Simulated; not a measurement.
## Computing U for Cr in LaCrAsO

Linear response gives U from how a shell's filling answers a small shift of its potential. The runs below do this for LaCrAsO.

Calculated with an electronic-structure code; functionals named at each step; plane waves, collinear spin, no spin–orbit coupling.

Most raw output is cut from this account.

In doubt: warnings of the run leave room for a lower electronic state (in some of the runs), so energies may not be the lowest and differences between runs may mislead.

## 1. The starting structure

Symmetry: P4/nmm, No. 129, tetragonal system. The conventional cell has a = 4.041 Å, b = 4.041 Å, c = 8.986 Å, α = 90.00°, β = 90.00°, γ = 90.00°. Nearest to La lie 4 O at 2.36 Å. Nearest to Cr lie 4 As at 2.49 Å. As has 4 Cr at 2.49 Å nearest. O has 4 La at 2.36 Å nearest. Farther neighbours and most contacts between anions are not listed.

## 2. Choosing the state

The response depends on the magnetic state, so a state is chosen first.

2 starts were run under PBE; the lowest per atom is taken, and its run is shown. Energies are taken at zero occupation width.

File input.yaml:

```yaml
crystal:
  lattice:
    - [4.0412, 0.0, 0.0]
    - [0.0, 4.0412, 0.0]
    - [0.0, 0.0, 8.9863]
  atoms:
    - { symbol: La, position: [0.5, 0.0, 0.1365] }
    - { symbol: La, position: [0.0, 0.5, 0.8635] }
    - { symbol: Cr, position: [0.0, 0.0, 0.5], spin: 2.5 }
    - { symbol: Cr, position: [0.5, 0.5, 0.5], spin: -2.5 }
    - { symbol: As, position: [0.5, 0.0, 0.6625] }
    - { symbol: As, position: [0.0, 0.5, 0.3375] }
    - { symbol: O, position: [0.0, 0.0, 0.0] }
    - { symbol: O, position: [0.5, 0.5, 0.0] }
magnetization:
  spin_polarized: true
kpoints:
  mp_grid: { grid: [10, 10, 5] }
hamiltonian:
  xc: pbe
scf:
  occupations: { method: fermi_dirac, width: 0.09 }
output:
  eigenvalues: true
  write_density: true
  write_potential: true
  elf: true
  volumetric_format: npy
```

Started as:

```console
dft run input.yaml --threads 4 --pin off --max-ram 9216MiB --backend cpu --events-out ev --progress --plain --runs-dir out
```

Elapsed: 54 s, on 4 threads of Arm Neoverse V2, shared host; peak memory 1.1 GiB.

| start | atoms | final state | energy (meV an atom) |
| --- | --- | --- | --- |
| parallel ++ | 8 | ferromagnetic | 30.5 |
| compensated +− | 8 | antiferromagnetic | 0.0 |

Spin moment in the sphere by atom:

| atom | spin moment in the sphere (μB) |
| --- | --- |
| La1 | 0.00 |
| La2 | 0.00 |
| Cr3 | 2.42 |
| Cr4 | -2.42 |
| As5 | 0.00 |
| As6 | 0.00 |
| O7 | -0.01 |
| O8 | 0.01 |

Spin density of the compensated +− start:

Spin density in the ac plane at fractional y = 0.000, with atoms of La and Cr and As and O within 0.2 Å of it.

Ten even steps from '0' (0.0 e/Å³) to '9' (3.3 e/Å³), each cell a mean:
```
00000000000000
00000000000000
00000000000000
00000000000000
00000000000000
00000000000000
00000000000000
00000000000000
00000000000000
10000000000000
42000000000013
96100000000037
74100000000025
21000000000001
00000000000000
00000000000000
00000000000000
00000000000000
00000000000000
00000000000000
00000000000000
00000000000000
00000000000000
00000000000000
```
Columns run along a (4.0 Å), rows up along c (9.0 Å). Atoms in or near the plane, at fractional coordinates: La at (0.50, 0.14), Cr at (0.00, 0.50), As at (0.50, 0.66), O at (0.00, 0.00).

## 3. PBE

A run without U, to see what the plain functional makes of this start.

File input.yaml:

```yaml
crystal:
  lattice:
    - [4.0412, 0.0, 0.0]
    - [0.0, 4.0412, 0.0]
    - [0.0, 0.0, 8.9863]
  atoms:
    - { symbol: La, position: [0.5, 0.0, 0.1365] }
    - { symbol: La, position: [0.0, 0.5, 0.8635] }
    - { symbol: Cr, position: [0.0, 0.0, 0.5], spin: 2.7 }
    - { symbol: Cr, position: [0.5, 0.5, 0.5], spin: -2.7 }
    - { symbol: As, position: [0.5, 0.0, 0.6625] }
    - { symbol: As, position: [0.0, 0.5, 0.3375] }
    - { symbol: O, position: [0.0, 0.0, 0.0] }
    - { symbol: O, position: [0.5, 0.5, 0.0] }
magnetization:
  spin_polarized: true
kpoints:
  mp_grid: { grid: [10, 10, 5] }
hamiltonian:
  xc: pbe
scf:
  occupations: { method: fermi_dirac, width: 0.1 }
output:
  eigenvalues: true
```

Elapsed: 49 s, on 4 threads; peak memory 1.1 GiB.

Read from the output:

- net moment: 0 μB
- final state: antiferromagnetic
- largest moment: 2.424 μB

## 4. PBE, one cell

The cheapest recipe shifts the site in the one cell.

input.yaml, as its differences from that of step 3:

```diff
@@ -17,5 +17,6 @@
 kpoints:
-  mp_grid: { grid: [10, 10, 5] }
+  mp_grid: { grid: [7, 7, 3] }
 hamiltonian:
   xc: pbe
+  hubbard: { sites: [{ species: Cr, l: d, u_eff: linear-response }] }
 scf:
```

Wall time 78 s (4 threads); peak memory 0.83 GiB.

Site by site:

| site | electrons | χ₀ (1/eV) | χ (1/eV) | U (eV) |
| --- | --- | --- | --- | --- |
| Cr3 | 5.101 | -0.9424 | -0.1999 | 3.89 |
| Cr4 | 5.101 | -0.9424 | -0.1999 | 3.89 |

For Cr3 the on-site elements alone give 1/χ₀ − 1/χ = 3.94 eV, the inverses of the full matrices 3.68 eV, and the program reports 3.89 eV, after an interpolation towards a dense mesh that it makes on unshifted meshes and on single cells of several shells. The state, moments and gap printed next belong to the closing SCF at this U.

Read from the output:

```yaml
net_moment: 0 μB
final_state: antiferromagnetic
largest_moment: 3.514 μB
```

U on Cr is 3.89 eV. All images of the site are shifted together here, so the value is not converged.

## 5. PBE, q-mesh 2×2×1

A mesh of wavevectors stands for a supercell in which the shifted site is farther from its images.

input.yaml, as its differences from that of step 4:

```diff
@@ -17,6 +17,8 @@
 kpoints:
-  mp_grid: { grid: [7, 7, 3] }
+  mp_grid: { grid: [8, 8, 3] }
 hamiltonian:
   xc: pbe
-  hubbard: { sites: [{ species: Cr, l: d, u_eff: linear-response }] }
+  hubbard:
+    sites: [{ species: Cr, l: d, u_eff: linear-response }]
+    lr: { qmesh: [2, 2, 1] }
 scf:
```

The job ended after 3.9 min (4 threads; peak memory 2.1 GiB; 15 min of CPU time).

The response of each shell:

| site | electrons | χ₀ (1/eV) | χ (1/eV) | U (eV) |
| --- | --- | --- | --- | --- |
| Cr3 | 5.101 | -1.355 | -0.2081 | 4.04 |
| Cr4 | 5.101 | -1.355 | -0.2081 | 4.04 |

For Cr3 the on-site elements alone give 1/χ₀ − 1/χ = 4.07 eV, the inverses of the full matrices 3.98 eV, and the program reports 4.04 eV, after an interpolation towards a dense mesh that it makes on unshifted meshes and on single cells of several shells. The state, moments and gap printed next belong to the closing SCF at this U.

This step gave:

```yaml
net_moment: 0 μB
final_state: antiferromagnetic
largest_moment: 3.534 μB
```

U on Cr is 4.04 eV here against 3.89 eV (+4 %) in the run that differs in the way the response is sampled and in its k-mesh (PBE, one cell), at 3.0 times its CPU time.

## 6. PBE, shifted q-mesh 2×2×1

A mesh of wavevectors stands for a supercell in which the shifted site is farther from its images; shifted off q = 0, it leaves out the wavevector at which all images move together.

input.yaml, as its differences from that of step 5:

```diff
@@ -17,3 +17,3 @@
 kpoints:
-  mp_grid: { grid: [8, 8, 3] }
+  mp_grid: { grid: [8, 8, 4] }
 hamiltonian:
@@ -22,3 +22,3 @@
     sites: [{ species: Cr, l: d, u_eff: linear-response }]
-    lr: { qmesh: [2, 2, 1] }
+    lr: { qmesh: [2, 2, 1], qmesh_shift: [0.5, 0.5, 0.5] }
 scf:
```

It took 4.4 min on 4 threads; peak memory 3.6 GiB.

Site by site:

| site | electrons | χ₀ (1/eV) | χ (1/eV) | U (eV) |
| --- | --- | --- | --- | --- |
| Cr3 | 5.101 | -1.508 | -0.2058 | 4.21 |
| Cr4 | 5.101 | -1.508 | -0.2058 | 4.21 |

For Cr3 the on-site elements alone give 1/χ₀ − 1/χ = 4.20 eV, the inverses of the full matrices 4.21 eV, and the program reports 4.21 eV. The state, moments and gap printed next belong to the closing SCF at this U.

Numbers from this step:

```
net moment     : 0 μB
final state    : antiferromagnetic
largest moment : 3.553 μB
```

U on Cr is 4.21 eV here against 4.04 eV (+4 %) in the run that differs in the way the response is sampled and in its k-mesh (PBE, q-mesh 2×2×1), at 1.2 times its CPU time. Only one of the two values carries the program's interpolation, which is part of the difference.

## 7. PBE, one cell, self-consistent

The one-shot value comes from a state without U, which may be far from the corrected one. Cycling feeds each U back until it stands.

input.yaml, as its differences from that of step 6:

```diff
@@ -17,3 +17,3 @@
 kpoints:
-  mp_grid: { grid: [8, 8, 4] }
+  mp_grid: { grid: [7, 7, 3] }
 hamiltonian:
@@ -21,4 +21,4 @@
   hubbard:
-    sites: [{ species: Cr, l: d, u_eff: linear-response }]
-    lr: { qmesh: [2, 2, 1], qmesh_shift: [0.5, 0.5, 0.5] }
+    sites: [{ species: Cr, l: d, u_eff: self-consistent }]
+    lr: { max_cycles: 12 }
 scf:
```

The job ended after 4.5 min (4 threads; peak memory 0.84 GiB; 17 min of CPU time).

U by cycle:

| cycle | U put in (eV) | largest change (eV) |
| --- | --- | --- |
| 1 | 0 | 3.9 |
| 2 | 3.89 | 0.65 |
| 3 | 4.53 | 0.12 |
| 4 | 4.65 | 0.022 |
| 5 | 4.67 | 0.0041 |

Bare and screened response, and U:

| site | electrons | χ₀ (1/eV) | χ (1/eV) | U (eV) |
| --- | --- | --- | --- | --- |
| Cr3 | 4.945 | -0.2706 | -0.1191 | 4.68 |
| Cr4 | 4.945 | -0.2706 | -0.1191 | 4.68 |

For Cr3 the on-site elements alone give 1/χ₀ − 1/χ = 4.70 eV, the inverses of the full matrices 4.59 eV, and the program reports 4.68 eV, after an interpolation towards a dense mesh that it makes on unshifted meshes and on single cells of several shells. The state, moments and gap printed next belong to the closing SCF at this U.

Read from the output:

| Item | Value |
| --- | --- |
| net moment | 0 μB |
| final state | antiferromagnetic |
| largest moment | 3.602 μB |

U on Cr is 4.68 eV here against 3.89 eV (+20 %) in the run that differs in self-consistency alone (PBE, one cell), at 3.4 times its CPU time. Both come from one cell, whose images are shifted too.

## 8. PBE, q-mesh 2×2×1, JTH files, double counting around the mean field

A mesh of wavevectors stands for a supercell in which the shifted site is farther from its images. Changed on purpose: JTH files, double counting around the mean field.

input.yaml, as its differences from that of step 7:

```diff
@@ -17,3 +17,3 @@
 kpoints:
-  mp_grid: { grid: [7, 7, 3] }
+  mp_grid: { grid: [8, 8, 3] }
 hamiltonian:
@@ -21,4 +21,6 @@
   hubbard:
-    sites: [{ species: Cr, l: d, u_eff: self-consistent }]
-    lr: { max_cycles: 12 }
+    sites: [{ species: Cr, l: d, u_eff: linear-response }]
+    double_counting: amf
+    lr: { qmesh: [2, 2, 1] }
+  pseudopotentials: { kind: paw, source: jth }
 scf:
```

The job ended after 0.02 s (4 threads; peak memory 0.031 GiB).

The input was rejected at the start.

The program's message: “Error: hamiltonian.hubbard.sites[].u_eff / hamiltonian.hubbard.v[].v: linear-response|self-consistent with hamiltonian.hubbard.double_counting: amf — the linear-response U (Cococcioni & de Gironcoli 2 …”

## 9. PBE, q-mesh 2×2×1, self-consistent

input.yaml, as its differences from that of step 8:

```diff
@@ -21,6 +21,4 @@
   hubbard:
-    sites: [{ species: Cr, l: d, u_eff: linear-response }]
-    double_counting: amf
-    lr: { qmesh: [2, 2, 1] }
-  pseudopotentials: { kind: paw, source: jth }
+    sites: [{ species: Cr, l: d, u_eff: self-consistent }]
+    lr: { qmesh: [2, 2, 1], max_cycles: 10 }
 scf:
```

Elapsed: 15 min, on 4 threads; peak memory 2.3 GiB; 60 min of CPU time.

U by cycle:

| cycle | U put in (eV) | largest change (eV) |
| --- | --- | --- |
| 1 | 0 | 4.0 |
| 2 | 4.04 | 0.81 |
| 3 | 4.86 | 0.16 |
| 4 | 5.02 | 0.034 |
| 5 | 5.05 | 0.0070 |

The response of each shell:

| site | electrons | χ₀ (1/eV) | χ (1/eV) | U (eV) |
| --- | --- | --- | --- | --- |
| Cr3 | 4.943 | -0.3043 | -0.1195 | 5.06 |
| Cr4 | 4.943 | -0.3043 | -0.1195 | 5.06 |

For Cr3 the on-site elements alone give 1/χ₀ − 1/χ = 5.08 eV, the inverses of the full matrices 5.02 eV, and the program reports 5.06 eV, after an interpolation towards a dense mesh that it makes on unshifted meshes and on single cells of several shells. The state, moments and gap printed next belong to the closing SCF at this U.

Read from the output:

- net moment: 0 μB
- final state: antiferromagnetic
- largest moment: 3.639 μB

U on Cr is 5.06 eV here against 4.04 eV (+25 %) in the run that differs in self-consistency alone (PBE, q-mesh 2×2×1), at 4.0 times its CPU time.

## 10. Side by side

| run | k-mesh | state of the response | U(Cr) (eV) | largest moment at that U (μB) | CPU time |
| --- | --- | --- | --- | --- | --- |
| PBE | 10×10×5 | - | 0 | 2.42 | 3.2 min |
| PBE, one cell | 7×7×3 | chosen order | 3.89 | 3.51 | 5.1 min |
| PBE, q-mesh 2×2×1 | 8×8×3 | chosen order | 4.04 | 3.53 | 15 min |
| PBE, shifted q-mesh 2×2×1 | 8×8×4 | chosen order | 4.21 | 3.55 | 18 min |
| PBE, one cell, self-consistent | 7×7×3 | chosen order | 4.68 | 3.60 | 17 min |
| PBE, q-mesh 2×2×1, self-consistent | 8×8×3 | chosen order | 5.06 | 3.64 | 60 min |

## 11. Outcome

| Quantity | Value |
| --- | --- |
| U(Cr), one-shot value on the finest mesh | 4.21 eV |
| U(Cr), self-consistent (q-mesh 2×2×1) | 5.06 eV |
| range of U(Cr) over these recipes | 3.89 to 5.06 eV |

**Reading.** Linear response puts U for Cr in LaCrAsO at 4.2 eV (PBE, shifted q-mesh 2×2×1), and the recipes tried spread from 3.9 to 5.1 eV. The cheapest one-shot value (PBE, one cell) is 3.89 eV and that on the finest mesh (PBE, shifted q-mesh 2×2×1) 4.21 eV, -8 % apart, at 3.5 times the CPU time. Iterating U to self-consistency took 5 cycles and ends at 5.06 eV, against 4.04 eV in one shot on the same sampling. The magnetic states on which the responses were measured: chosen order; 2 starts finished among the 2 run to choose the order.

[Logs and program files are shortened in this print: banners, set-up blocks, solver, clock and traceback lines can be left out without a mark of their own.]

[Logs are printed without paths, hosts, clocks, repeated set-up lines and the standing remarks that a program may print on its own settings, such as how far it seeks lower states.]

[Hosts, paths, dates, database ids (printed as entryN), source tags and the programs' standing remarks are cut or masked in the printed files.]

[Where a cell is said to come from a database of computed structures, the database is the Materials Project.]
